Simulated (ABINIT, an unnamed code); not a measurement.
# How the form of the self-energy moves the gap of NaHO (P2_1/m)

Wanted: the gap of NaHO (P2_1/m) under several approximations, with cost.

Calculated with ABINIT 10.8.3; LDA and many-body steps on it, plane waves.

**1. Set-up**

It takes space group P2_1/m (No. 11, monoclinic). Conventional cell: a = 3.378 Å, b = 3.372 Å, c = 5.607 Å, α = 90.00°, β = 106.10°, γ = 90.00°. Nearest to Na lie 5 O at 2.27 to 2.42 Å. Nearest to H lie 1 O at 0.97 Å. O has 1 H at 0.97 Å and 5 Na at 2.27 to 2.42 Å nearest. Farther neighbours and most contacts between anions are not listed.

The cell and positions are those that the Materials Project relaxed with its own functionals (PBE, PBE+U or r2SCAN), kept fixed.

**2. Empty states on the mesh, 4×4×2 mesh, 207 bands**

This step: ABINIT 10.8.3; DFT, LDA, plane waves, norm-conserving pseudopotentials.

The sums over transitions need many empty states on a uniform mesh; this step solves for them.

The input, run.abi:

```
acell 3*1.0 Angstrom
rprim 
  3.377892849400 0.000000000000 0.000000000000
  0.000000000000 3.372063600000 0.000000000000
  -1.555168605400 0.000000000000 5.386956247000
ntypat 3
znucl 11 1 8
natom 6
typat 1 1 2 2 3 3
xred 
  0.667027160000 0.250000000000 0.818371550000
  0.332972840000 0.750000000000 0.181628450000
  0.959471820000 0.250000000000 0.419055050000
  0.040528180000 0.750000000000 0.580944950000
  0.146226840000 0.750000000000 0.759474810000
  0.853773160000 0.250000000000 0.240525190000
pp_dirpath "pseudos"
pseudos "Na.upf, H.upf, O.upf"
ecut 38
ngkpt 4 4 2
nshiftk 1
shiftk 0 0 0
kptopt 1
chksymbreak 0
irdden 1
istwfk *1
nband 207
prtvol 0
optdriver 6
gwr_task "HDIAGO"
paral_kgb 0
occopt 1
indata_prefix "in"
outdata_prefix "out"
tmpdata_prefix "tmp"
```

On the command line:

```
> OMP_NUM_THREADS=1 mpirun -n 4 abinit run.abi > log
```

The program printed:

```text
.Version 10.8.3 of ABINIT. v10.8.2 released Aug 2026.

 Symmetries : space group P2_1/m (# 11); Bravais mP (primitive monocl.)
[... echo of the input left out ...]
== DATASET  1 ==================================================================
-   mpi_nproc: 4, omp_nthreads: 1 (-1 if OMP is not activated)

--- !DatasetInfo
iteration_state: {dtset: 1, }
dimensions: {natom: 6, nkpt: 18, mband: 207, nsppol: 1, nspinor: 1, nspden: 1, mpw: 4656, }
cutoff_energies: {ecut:  38.0, pawecutdg:  -1.0, }
[...]
Direct band gap semiconductor
 Fundamental gap:     2.933 (eV)
   VBM:    -0.356 (eV) at k: [ 0.0000E+00,  0.0000E+00,  0.0000E+00]
   CBM:     2.577 (eV) at k: [ 0.0000E+00,  0.0000E+00,  0.0000E+00]
 Direct gap:         2.933 (eV) at k: [ 0.0000E+00,  0.0000E+00,  0.0000E+00]

== END DATASET(S) ==============================================================
================================================================================

 -outvars: echo values of variables after computation  --------
           etotal      0.0000000000E+00
            nband         207
             nkpt          18
          spgroup          11
 [... the other variables as echoed above ...]

 Calculation completed.
```

Run time: 5.6 min. Hardware: 4 MPI ranks of Arm Neoverse V1, shared host; peak memory 4.8 GiB; 22 min of CPU time.

This step gave:

* gap: 2.933 eV
* k of the valence top: 0, 0, 0
* k of the conduction bottom: 0, 0, 0
* least direct gap: 2.933 eV
* k points computed: 18
* lowest point of the top converged band, above the valence top: 113.3583 eV

On this mesh the gap is 2.933 eV.

The density comes from a self-consistent run that is not shown.

**3. Screening, 4×4×2 mesh, 90 bands, screening to 141.5 eV**

The RPA dielectric matrix is built and inverted for each q.

This step: RPA screening on LDA, plane waves, norm-conserving pseudopotentials.

run.abi: that of step 2 with these lines changed.

```diff
@@ -24,10 +24,11 @@
 chksymbreak 0
-irdden 1
 istwfk *1
-nband 207
-prtvol 0
-optdriver 6
-gwr_task "HDIAGO"
-paral_kgb 0
 occopt 1
+irdwfk 1
+optdriver 3
+nband 90
+ecuteps 5.2
+inclvkb 2
+awtr 1
+symchi 1
 indata_prefix "in"
```

The program printed:

```text
.Version 10.8.3 of ABINIT. v10.8.2 released Aug 2026.

 Symmetries : space group P2_1/m (# 11); Bravais mP (primitive monocl.)
[... echo of the input left out ...]
== DATASET  1 ==================================================================
-   mpi_nproc: 4, omp_nthreads: 1 (-1 if OMP is not activated)

--- !DatasetInfo
iteration_state: {dtset: 1, }
dimensions: {natom: 6, nkpt: 18, mband: 90, nsppol: 1, nspinor: 1, nspden: 1, mpw: 4656, }
cutoff_energies: {ecut:  38.0, pawecutdg:  -1.0, }
electrons: {nelect:   3.20000000E+01, charge:   0.00000000E+00, occopt:   1.00000000E+00, tsmear:   1.00000000E-02, }

 SCREENING: Calculation of the susceptibility and dielectric matrices

 Based on a program developped by R.W. Godby, V. Olevano, G. Onida, and L. Reining.
 Incorporated in ABINIT by V. Olevano, G.-M. Rignanese, and M. Torrent.
.Using double precision arithmetic ; gwpc =  8

[... cell and pseudopotentials left out ...]
--------------------------------------------------------------------------------

 ==== K-mesh for the wavefunctions ====
 Number of points in the irreducible wedge :    18
[... list of points left out ...]
 Together with  4 symmetry operations and time-reversal symmetry
 yields    32 points in the full Brillouin Zone.

 ==== Q-mesh for the screening function ====
 Number of points in the irreducible wedge :    18
[... list of points left out ...]
 Together with  4 symmetry operations and time-reversal symmetry
 yields    32 points in the full Brillouin Zone.

 setmesh: FFT mesh size selected  =    27x   30x   45
          total number of points  =        36450

 vcoul_init : cutoff-mode = AUXILIARY_FUNCTION
 q-points for optical limit:   1
     1)      0.000010    0.000020    0.000030

- screening: taking advantage of time-reversal symmetry
- Maximum band index for partially occupied states nbvw = 16
- Remaining bands to be divided among processors   nbcw = 74
- Number of bands treated by each node ~18

 Number of electrons calculated from density =   32.0000; Expected =   32.0000
 average of density, n =  0.077280
 r_s =    1.4564
 omega_plasma =   26.8157 [eV]

 calculating chi0 at frequencies [eV] :
  1    0.000000E+00    0.000000E+00
  2    0.000000E+00    2.681574E+01

--------------------------------------------------------------------------------
  q-point number  1        q = ( 0.000000, 0.000000, 0.000000) [r.l.u.]
--------------------------------------------------------------------------------
[... chi0 elements left out ...]
 For q-point:  0.000010 0.000020 0.000030
  dielectric constant =   2.3920
  dielectric constant without local fields =   2.6353

  Average fulfillment of the sum rule on Im[epsilon] for q-point    1 :     47.26  [%]
[... wings left out ...]
  q-point number  2        q = ( 0.250000, 0.000000, 0.000000) [r.l.u.]
--------------------------------------------------------------------------------
[... chi0 elements left out ...]
  Average fulfillment of the sum rule on Im[epsilon] for q-point    2 :     55.56  [%]

 [... 16 further q-points ...]
```

The job ended after 1.8 min (4 MPI ranks; peak memory 1.9 GiB; 7.1 min of CPU time).

This step gave:

```
ε∞ with local fields, on this mesh, along the program's q direction : 2.392
the same without local fields                                       : 2.635
plasma frequency                                                    : 26.82 eV
plane waves in the screening matrix                                 : 239
```

Local fields lower ε∞ by 9 %. On a Γ-centred mesh this coarse the value itself is usually too large, while a short band sum pulls it down.

**4. G0W0, Godby-Needs plasmon pole**

The self-energy is evaluated for the states that the input lists, and the levels follow from it, in one-shot runs by the linearised quasiparticle equation.

This step: G0W0 on LDA, plane waves, norm-conserving pseudopotentials.

run.abi: that of step 3 with these lines changed.

```diff
@@ -27,8 +27,15 @@
 irdwfk 1
-optdriver 3
+optdriver 4
 nband 90
+gwcalctyp 0
+ecutsigx 38
+symsigma 1
+nkptgw 1
+kptgw 
+  0.0000000000 0.0000000000 0.0000000000
+bdgw 
+  15 18
 ecuteps 5.2
-inclvkb 2
-awtr 1
-symchi 1
+irdscr 1
+ppmodel 1
 indata_prefix "in"
```

The program printed:

```text
.Version 10.8.3 of ABINIT. v10.8.2 released Aug 2026.

 Symmetries : space group P2_1/m (# 11); Bravais mP (primitive monocl.)
[... echo of the input left out ...]
== DATASET  1 ==================================================================
-   mpi_nproc: 4, omp_nthreads: 1 (-1 if OMP is not activated)

--- !DatasetInfo
iteration_state: {dtset: 1, }
dimensions: {natom: 6, nkpt: 18, mband: 90, nsppol: 1, nspinor: 1, nspden: 1, mpw: 4656, }
cutoff_energies: {ecut:  38.0, pawecutdg:  -1.0, }
electrons: {nelect:   3.20000000E+01, charge:   0.00000000E+00, occopt:   1.00000000E+00, tsmear:   1.00000000E-02, }

 SIGMA: Calculation of the GW corrections

 Based on a program developped by R.W. Godby, V. Olevano, G. Onida, and L. Reining.
 Incorporated in ABINIT by V. Olevano, G.-M. Rignanese, and M. Torrent.
.Using double precision arithmetic ; gwpc =  8

[... cell and pseudopotentials left out ...]
--------------------------------------------------------------------------------

 ==== K-mesh for the wavefunctions ====
 Number of points in the irreducible wedge :    18
[... list of points left out ...]
 Together with  4 symmetry operations and time-reversal symmetry
 yields    32 points in the full Brillouin Zone.

 ==== Q-mesh for screening function ====
 Number of points in the irreducible wedge :    18
[... list of points left out ...]
 Together with  4 symmetry operations and time-reversal symmetry
 yields    32 points in the full Brillouin Zone.

 vcoul_init : cutoff-mode = AUXILIARY_FUNCTION
 q-points for optical limit:   1
     1)      0.000010    0.000020    0.000030
 setmesh: FFT mesh size selected  =    36x   36x   60
          total number of points  =        77760

 Number of electrons calculated from density =   32.0000; Expected =   32.0000
 average of density, n =  0.077280
 r_s =    1.4564
 omega_plasma =   26.8157 [eV]

 === KS Band Gaps ===
  >>>> For spin  1
   Minimum direct gap =   2.9329 [eV], located at k-point      :   0.0000  0.0000  0.0000
   Fundamental gap    =   2.9329 [eV], Top of valence bands at :   0.0000  0.0000  0.0000
                                       Bottom of conduction at :   0.0000  0.0000  0.0000
 SIGMA fundamental parameters:
 PLASMON POLE MODEL  1
 number of plane-waves for SigmaX                 4635
 number of plane-waves for SigmaC and W            239
 number of plane-waves for wavefunctions          4635
 number of bands                                    90
 number of independent spin polarizations            1
 number of spinorial components                      1
 number of k-points in IBZ                          18
 number of q-points in IBZ                          18
 number of symmetry operations                       4
 number of k-points in BZ                           32
 number of q-points in BZ                           32
 number of frequencies for dSigma/dE                 9
 frequency step for dSigma/dE [eV]                0.25
 number of omega for Sigma on real axis              0
 max omega for Sigma on real axis  [eV]           0.00
 zcut for avoiding poles [eV]                     0.10

 EPSILON^-1 parameters (SCR file):
 dimension of the eps^-1 matrix on file            239
 dimension of the eps^-1 matrix used               239
 number of plane-waves for wavefunctions          4635
 number of bands                                    90
 number of q-points in IBZ                          18
 number of frequencies                               2
 number of real frequencies                          1
 number of imag frequencies                          1

 matrix elements of self-energy operator (all in [eV])

 Perturbative Calculation

--- !SelfEnergy_ee
iteration_state: {dtset: 1, }
kpoint     : [   0.000,    0.000,    0.000, ]
spin       : 1
KS_gap     :    2.933
QP_gap     :    5.826
Delta_QP_KS:    2.893
data: !SigmaeeData |
     Band     E0 <VxcDFT>   SigX SigC(E0)      Z dSigC/dE  Sig(E)    E-E0       E
       15  -0.566 -18.933 -24.972   4.254   0.792  -0.263 -20.346  -1.413  -1.980
       16  -0.356 -19.230 -25.098   4.199   0.791  -0.264 -20.550  -1.320  -1.676
       17   2.577 -10.275  -5.723  -2.738   0.867  -0.153  -8.702   1.573   4.150
       18   8.167  -9.751  -4.415  -3.137   0.865  -0.156  -7.849   1.902  10.069

== END DATASET(S) ==============================================================
================================================================================

 -outvars: echo values of variables after computation  --------
           etotal      0.0000000000E+00
            nband          90
             nkpt          18
          spgroup          11
 [... the other variables as echoed above ...]

 Calculation completed.
```

Wall time 8.2 s (4 MPI ranks); peak memory 1.2 GiB; 33 s of CPU time.

Numbers from this step:

```yaml
g0w0_gap_on_the_points_computed: 5.826 eV
starting_gap_on_the_mesh: 2.933 eV
k_of_the_valence_top: 0, 0, 0
k_of_the_conduction_bottom: 0, 0, 0
z_at_the_valence_top: 0.791
z_at_the_conduction_bottom: 0.867
least_direct_g0w0_gap_on_the_computed_points: 5.826 eV
```

The gap on the mesh goes from 2.93 eV to 5.83 eV, a correction of +2.89 eV.

**5. G0W0, Engel-Farid plasmon pole**

run.abi: that of step 4 with these lines changed.

```diff
@@ -39,3 +39,3 @@
 irdscr 1
-ppmodel 1
+ppmodel 4
 indata_prefix "in"
```

The program printed:

```text
.Version 10.8.3 of ABINIT. v10.8.2 released Aug 2026.

 Symmetries : space group P2_1/m (# 11); Bravais mP (primitive monocl.)
[... echo of the input left out ...]
== DATASET  1 ==================================================================
-   mpi_nproc: 4, omp_nthreads: 1 (-1 if OMP is not activated)

--- !DatasetInfo
iteration_state: {dtset: 1, }
dimensions: {natom: 6, nkpt: 18, mband: 90, nsppol: 1, nspinor: 1, nspden: 1, mpw: 4656, }
cutoff_energies: {ecut:  38.0, pawecutdg:  -1.0, }
electrons: {nelect:   3.20000000E+01, charge:   0.00000000E+00, occopt:   1.00000000E+00, tsmear:   1.00000000E-02, }

 SIGMA: Calculation of the GW corrections

 Based on a program developped by R.W. Godby, V. Olevano, G. Onida, and L. Reining.
 Incorporated in ABINIT by V. Olevano, G.-M. Rignanese, and M. Torrent.
.Using double precision arithmetic ; gwpc =  8

[... cell and pseudopotentials left out ...]
--------------------------------------------------------------------------------

 ==== K-mesh for the wavefunctions ====
 Number of points in the irreducible wedge :    18
[... list of points left out ...]
 Together with  4 symmetry operations and time-reversal symmetry
 yields    32 points in the full Brillouin Zone.

 ==== Q-mesh for screening function ====
 Number of points in the irreducible wedge :    18
[... list of points left out ...]
 Together with  4 symmetry operations and time-reversal symmetry
 yields    32 points in the full Brillouin Zone.

 vcoul_init : cutoff-mode = AUXILIARY_FUNCTION
 q-points for optical limit:   1
     1)      0.000010    0.000020    0.000030
 setmesh: FFT mesh size selected  =    36x   36x   60
          total number of points  =        77760

 Number of electrons calculated from density =   32.0000; Expected =   32.0000
[...]
number of k-points in IBZ                          18
 number of q-points in IBZ                          18
 number of symmetry operations                       4
 number of k-points in BZ                           32
 number of q-points in BZ                           32
 number of frequencies for dSigma/dE                 9
 frequency step for dSigma/dE [eV]                0.25
 number of omega for Sigma on real axis              0
 max omega for Sigma on real axis  [eV]           0.00
 zcut for avoiding poles [eV]                     0.10

 EPSILON^-1 parameters (SCR file):
 dimension of the eps^-1 matrix on file            239
 dimension of the eps^-1 matrix used               239
 number of plane-waves for wavefunctions          4635
 number of bands                                    90
 number of q-points in IBZ                          18
 number of frequencies                               2
 number of real frequencies                          1
 number of imag frequencies                          1

 matrix elements of self-energy operator (all in [eV])

 Perturbative Calculation

--- !SelfEnergy_ee
iteration_state: {dtset: 1, }
kpoint     : [   0.000,    0.000,    0.000, ]
spin       : 1
KS_gap     :    2.933
QP_gap     :    5.867
Delta_QP_KS:    2.934
data: !SigmaeeData |
     Band     E0 <VxcDFT>   SigX SigC(E0)      Z dSigC/dE  Sig(E)    E-E0       E
       15  -0.566 -18.933 -24.972   4.161   0.808  -0.238 -20.450  -1.517  -2.084
       16  -0.356 -19.230 -25.098   4.113   0.808  -0.238 -20.648  -1.417  -1.773
       17   2.577 -10.275  -5.723  -2.823   0.877  -0.140  -8.758   1.517   4.094
       18   8.167  -9.751  -4.415  -3.217   0.881  -0.136  -7.886   1.865  10.033

== END DATASET(S) ==============================================================
================================================================================

 -outvars: echo values of variables after computation  --------
           etotal      0.0000000000E+00
            nband          90
             nkpt          18
          spgroup          11
 [... the other variables as echoed above ...]

 Calculation completed.
```

Run time: 6.3 s. Hardware: 4 MPI ranks; peak memory 1.4 GiB; 25 s of CPU time.

This step gave:

| Quantity | Value |
| --- | --- |
| G0W0 gap on the points computed | 5.867 eV |
| starting gap on the mesh | 2.933 eV |
| k of the valence top | 0, 0, 0 |
| k of the conduction bottom | 0, 0, 0 |
| Z at the valence top | 0.808 |
| Z at the conduction bottom | 0.877 |
| least direct G0W0 gap on the computed points | 5.867 eV |

Against G0W0 in ABINIT (4×4×2 mesh, 90 bands, screening to 141.5 eV, Godby-Needs plasmon pole), the gap moves by +0.041 eV.

**6. G0W0, Hybertsen-Louie plasmon pole**

run.abi: that of step 5 with these lines changed.

```diff
@@ -39,3 +39,3 @@
 irdscr 1
-ppmodel 4
+ppmodel 2
 indata_prefix "in"
```

The program printed:

```text
.Version 10.8.3 of ABINIT. v10.8.2 released Aug 2026.

 Symmetries : space group P2_1/m (# 11); Bravais mP (primitive monocl.)
[... echo of the input left out ...]
== DATASET  1 ==================================================================
-   mpi_nproc: 4, omp_nthreads: 1 (-1 if OMP is not activated)

--- !DatasetInfo
iteration_state: {dtset: 1, }
dimensions: {natom: 6, nkpt: 18, mband: 90, nsppol: 1, nspinor: 1, nspden: 1, mpw: 4656, }
cutoff_energies: {ecut:  38.0, pawecutdg:  -1.0, }
[...]
16  -0.356 -19.230 -25.098   3.447   0.872  -0.147 -21.340  -2.109  -2.465
       17   2.577 -10.275  -5.723  -3.130   0.912  -0.096  -8.978   1.297   3.874
       18   8.167  -9.751  -4.415  -3.574   0.910  -0.099  -8.148   1.603   9.771

== END DATASET(S) ==============================================================
================================================================================

 -outvars: echo values of variables after computation  --------
           etotal      0.0000000000E+00
            nband          90
             nkpt          18
          spgroup          11
 [... the other variables as echoed above ...]

 Calculation completed.
```

Wall time 8.1 s (4 MPI ranks); peak memory 1.2 GiB.

Numbers from this step:

- G0W0 gap on the points computed: 6.339 eV
- starting gap on the mesh: 2.933 eV
- k of the valence top: 0, 0, 0
- k of the conduction bottom: 0, 0, 0
- least direct G0W0 gap on the computed points: 6.339 eV

Against G0W0 in ABINIT (4×4×2 mesh, 90 bands, screening to 141.5 eV, Godby-Needs plasmon pole), the gap moves by +0.513 eV.

**7. One-shot Hartree-Fock**

This step: one-shot Hartree-Fock on LDA, plane waves, norm-conserving pseudopotentials.

run.abi: that of step 6 with these lines changed.

```diff
@@ -28,4 +28,4 @@
 optdriver 4
-nband 90
-gwcalctyp 0
+nband 20
+gwcalctyp 5
 ecutsigx 38
@@ -37,5 +37,4 @@
   15 18
-ecuteps 5.2
-irdscr 1
-ppmodel 2
+ixc_sigma 40
+fftgw 31
 indata_prefix "in"
```

The program printed:

```text
.Version 10.8.3 of ABINIT. v10.8.2 released Aug 2026.

 Symmetries : space group P2_1/m (# 11); Bravais mP (primitive monocl.)
[... echo of the input left out ...]
== DATASET  1 ==================================================================
-   mpi_nproc: 4, omp_nthreads: 1 (-1 if OMP is not activated)

--- !DatasetInfo
iteration_state: {dtset: 1, }
dimensions: {natom: 6, nkpt: 18, mband: 20, nsppol: 1, nspinor: 1, nspden: 1, mpw: 4656, }
cutoff_energies: {ecut:  38.0, pawecutdg:  -1.0, }
[...]
16  -0.356 -19.230 -25.098   0.000   1.000   0.000 -25.098  -5.867  -6.223
       17   2.577 -10.275  -5.723   0.000   1.000   0.000  -5.723   4.552   7.129
       18   8.167  -9.751  -4.415   0.000   1.000   0.000  -4.415   5.336  13.503

== END DATASET(S) ==============================================================
================================================================================

 -outvars: echo values of variables after computation  --------
           etotal      0.0000000000E+00
            nband          20
             nkpt          18
          spgroup          11
 [... the other variables as echoed above ...]

 Calculation completed.
```

It took 3.3 s on 4 MPI ranks; peak memory 0.71 GiB; 13 s of CPU time.

This step gave:

- quasiparticle gap on the points computed: 13.35 eV
- starting gap on the mesh: 2.933 eV
- k of the valence top: 0, 0, 0
- k of the conduction bottom: 0, 0, 0
- least direct quasiparticle gap on the computed points: 13.35 eV

Against G0W0 in ABINIT (4×4×2 mesh, 90 bands, screening to 141.5 eV, Godby-Needs plasmon pole), the gap moves by +7.526 eV.

(Part 1 of 2 ends here.)

[Paths, hosts, dates, memory and timing lines, banners, echoed tables and standing remarks are left out of the program output.]

[Logs are printed without paths, hosts, clocks, repeated set-up lines and the standing remarks that a program may print on its own settings, such as how far it seeks lower states.]

[Runs of the session that timed out or met a known fault of the program may be left out.]

[Hosts, paths, dates, database ids (printed as entryN), source tags and the programs' standing remarks are cut or masked in the printed files.]

[G0W0 gaps are taken among the corrected bands and points alone; a level outside them can change the order at an edge.]

[Where the unnamed code stands beside ABINIT at settings called matched, ABINIT's density can come from a denser mesh and the files from another edition; pairs whose starting gaps differed by over 0.03 eV were left out, so agreement reads better than it is.]
